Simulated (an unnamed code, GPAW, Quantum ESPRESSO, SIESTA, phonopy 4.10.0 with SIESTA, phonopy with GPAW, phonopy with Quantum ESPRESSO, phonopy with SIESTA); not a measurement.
# PtSe2 (Sudovikovite): zone-centre modes from displaced atoms, part 2 of 2

Wanted: relaxed cell and Γ modes of PtSe2 (Sudovikovite), from more than one program.

Quantum ESPRESSO 7.5; DFT LDA, scalar-relativistic, plane waves, JTH PAW pseudopotentials (first level; the others are named where they enter).

So far, highest optical zone-centre mode (no LO-TO term) (cm⁻¹): step 5 (from forces to phonons, Quantum ESPRESSO LDA (own cell)) 220; step 8 (from forces to phonons, GPAW LDA (own cell)) 218.

The database entry behind the starting cell has ideal inner coordinates that were not refined, so it need not match the best structure at ambient conditions.

**11. Forces on displaced atoms, SIESTA LDA DZP (own cell)**

Input file forces.py:

```python
import os
import numpy as np
from ase.io import read, write
from ase.units import Rydberg
from ase.calculators.siesta import Siesta
from ase.calculators.siesta.parameters import Species
from glob import glob

def calculator(label):
    return Siesta(label='siesta', directory=label, command='mpirun -n 4 siesta < PREFIX.fdf > PREFIX.out', xc='PW92', basis_set='DZP',
                  energy_shift=0.005 * Rydberg, mesh_cutoff=800 * Rydberg, spin='non-polarized', pseudo_path=os.path.abspath('pseudo'), symlink_pseudos=True,
                  species=[Species(symbol=e, basis_set='DZP', pseudopotential=e + '.psml') for e in ['Pt', 'Se']],
                  fdf_arguments={'kgrid.MonkhorstPack': ['15 0 0 0.0', '0 15 0 0.0', '0 0 10 0.0'], 'SCF.DM.Tolerance': 1e-6, 'MaxSCFIterations': 200, 'SCF.MustConverge': True,
                                 'ElectronicTemperature': '0.1 eV', 'SCF.Mixer.Weight': 0.2, 'SCF.Mixer.History': 8, 'Diag.ParallelOverK': True,
                                 'Grid.CellSampling': ['0.5 0.5 0.0', '0.5 0.0 0.5', '0.0 0.5 0.5']})

forces = []
for name in sorted(glob('POSCAR-*')):
    atoms = read(name, format='vasp')
    atoms.calc = calculator(name.replace('POSCAR', 'disp'))
    forces.append(atoms.get_forces())
    print(name, 'energy', round(atoms.get_potential_energy(), 6), 'eV  largest force', round(float(abs(forces[-1]).max()), 5), 'eV/A', flush=True)
np.save('forces.npy', np.array(forces))
```

Input file POSCAR:

```
Pt Se
 1.0000000000000000
     3.7475968392937258    0.0000000000000000    0.0000000000000000
    -1.8737984196468631    3.2455140659706352    0.0000000000000000
     0.0000000000000000    0.0000000000000000    5.0677625000000006
 Pt  Se 
   1   2
Direct
  0.0000000000000000  0.0000000000000000  0.0000000000000000
  0.3333333333333333  0.6666666666666666  0.2597000000000000
  0.6666666666666666  0.3333333333333333  0.7403000000000000
```

Input file displace.py:

```python
import phonopy
from phonopy.interface.calculator import read_crystal_structure, write_supercells_with_displacements

cell, info = read_crystal_structure('POSCAR', interface_mode='vasp')
ph = phonopy.Phonopy(cell, supercell_matrix=[1, 1, 1], primitive_matrix='P')
ph.generate_displacements(distance=0.02)
write_supercells_with_displacements('vasp', ph.supercell, ph.supercells_with_displacements)
ph.save('phonopy_disp.yaml')
print(len(ph.supercells_with_displacements), 'displaced supercells of', len(ph.supercell), 'atoms')
```

Run with:

```bash
$ python displace.py
$ python forces.py
```

Worked out from the results:

```yaml
net_force_left_over_by_displaced_cell: 1.20e-4, 1.00e-4, 9.00e-5 eV/Å
```

The largest force components lie between 0.16 and 0.28 eV/Å.

**12. Force constants by phonopy, SIESTA LDA DZP (own cell)**

Input file phonons.py:

```python
import numpy as np
import phonopy

ph = phonopy.load('phonopy_disp.yaml', produce_fc=False, is_nac=False)
f = np.load('forces.npy')
ph.forces = f - f.mean(axis=1, keepdims=True)
ph.produce_force_constants()
ph.symmetrize_force_constants()
ph.run_qpoints([[0, 0, 0]])
print('THz', np.round(ph.qpoints.frequencies[0], 3))
ph.set_irreps([0, 0, 0], degeneracy_tolerance=0.05)
ph.show_irreps()
```

Run with:

```bash
$ python phonons.py
```

Numbers from this step:

- highest optical zone-centre mode (no LO-TO term): 231.1 cm⁻¹
- lowest optical zone-centre mode: 163.5 cm⁻¹

No LO-TO term; unit eigenvectors of the mass-weighted matrix. Modes at Γ, with each element's share of the kinetic energy:

```tsv
mode	frequency (cm⁻¹)	Pt %	Se %
1	0.0	55	45
2	0.0	55	45
3	0.0	55	45
4	163.5	0	100
5	163.5	0	100
6	201.8	0	100
7	231.0	45	55
8	231.1	45	55
9	231.1	45	55
```

The highest optical mode goes from 220 cm⁻¹ in the first level to 231 cm⁻¹, in a cell 6.8 % larger.

**13. The two compared: Quantum ESPRESSO LDA JTH PAW 40 (own cell) and SIESTA LDA DZP (own cell)**

Modes are paired by rank here, not by symmetry.

Worked out from the results:

| Item | Value |
| --- | --- |
| root-mean-square difference | 8.23 cm⁻¹ |
| largest difference | 11.18 cm⁻¹ |

Mode numbers are those of the first run; the acoustic modes at Γ are left out. Frequencies side by side, by row:

```tsv
q (reciprocal lattice)	mode	Quantum ESPRESSO LDA JTH PAW 40 (own cell) (cm⁻¹)	SIESTA LDA DZP (own cell) (cm⁻¹)
0 0 0	4	162.6	163.5
0 0 0	5	162.6	163.5
0 0 0	6	207.7	201.8
0 0 0	7	220	231
0 0 0	8	220	231.1
0 0 0	9	220.1	231.1
```

The largest difference on the solved modes is 11.2 cm⁻¹, 5.1 % of the first level's highest frequency, between 220 and 231 cm⁻¹ as paired by rank.

**14. The ladder**

Results are set side by side.

Optical modes at the zone centre, no LO-TO term. Levels:

```tsv
level	volume (Å³/atom)	highest (cm⁻¹)	median (cm⁻¹)	lowest optical (cm⁻¹)	imaginary modes
Quantum ESPRESSO LDA JTH PAW 40 (own cell)	19.24	220.1	213.8	162.6	0
GPAW LDA 600 (own cell)	19.2	218.3	211.3	160.7	0
SIESTA LDA DZP (own cell)	20.55	231.1	216.4	163.5	0
```

The highest mode spans 218.3 to 231.1 cm⁻¹ over the rows.

**15. Summary of results**

```
space group after relaxation                                                : P-3m1
highest and lowest optical mode, Quantum ESPRESSO LDA JTH PAW 40 (own cell) : 220 and 163 cm⁻¹
highest and lowest optical mode, GPAW LDA 600 (own cell)                    : 218 and 161 cm⁻¹
highest and lowest optical mode, SIESTA LDA DZP (own cell)                  : 231 and 164 cm⁻¹
highest optical zone-centre mode (no LO-TO term) (first level)              : 220.1 cm⁻¹
```

With Quantum ESPRESSO LDA the optical modes of PtSe2 (Sudovikovite) at the zone centre run from 163 to 220 cm⁻¹, so it is stable at Γ. Each in its own relaxed cell, GPAW LDA 600 misses Quantum ESPRESSO LDA JTH PAW 40 by 1.1 %, and SIESTA LDA DZP, the farthest, misses it by 3.7 % of its highest frequency (root mean square). GPAW LDA 600 (own cell) and SIESTA LDA DZP (own cell) stand 4.7 % apart by the same measure. The levels ran on unlike k meshes (15×15×10 and 15×15×8), which enters the differences in a metal. Where modes are paired by rank, a crossing of modes can hide larger changes than these shares show. No row of the table has an imaginary mode at the zone centre; other wavevectors were not solved. These are harmonic frequencies at zero temperature: anharmonic shifts and linewidths and thermal expansion are left out. Spin-orbit coupling is left out, which can matter for the heavy elements here. In a metal the frequencies hang on the k mesh and the smearing, most of all near Kohn anomalies. The unnamed code's run uses PAW files made for PBE under another functional. The electrons are smeared by 0.1 eV in the forces, which acts like an electron temperature; in a metal or semimetal, modes can move by several per cent with it and with the k mesh.

[Host names and launcher messages were left out of these logs when they were recorded.]

[Logs are printed without paths, hosts, clocks, repeated set-up lines and the standing remarks that a program may print on its own settings, such as how far it seeks lower states.]

[Hosts, paths, dates, database ids (printed as entryN), source tags and the programs' standing remarks are cut or masked in the printed files.]
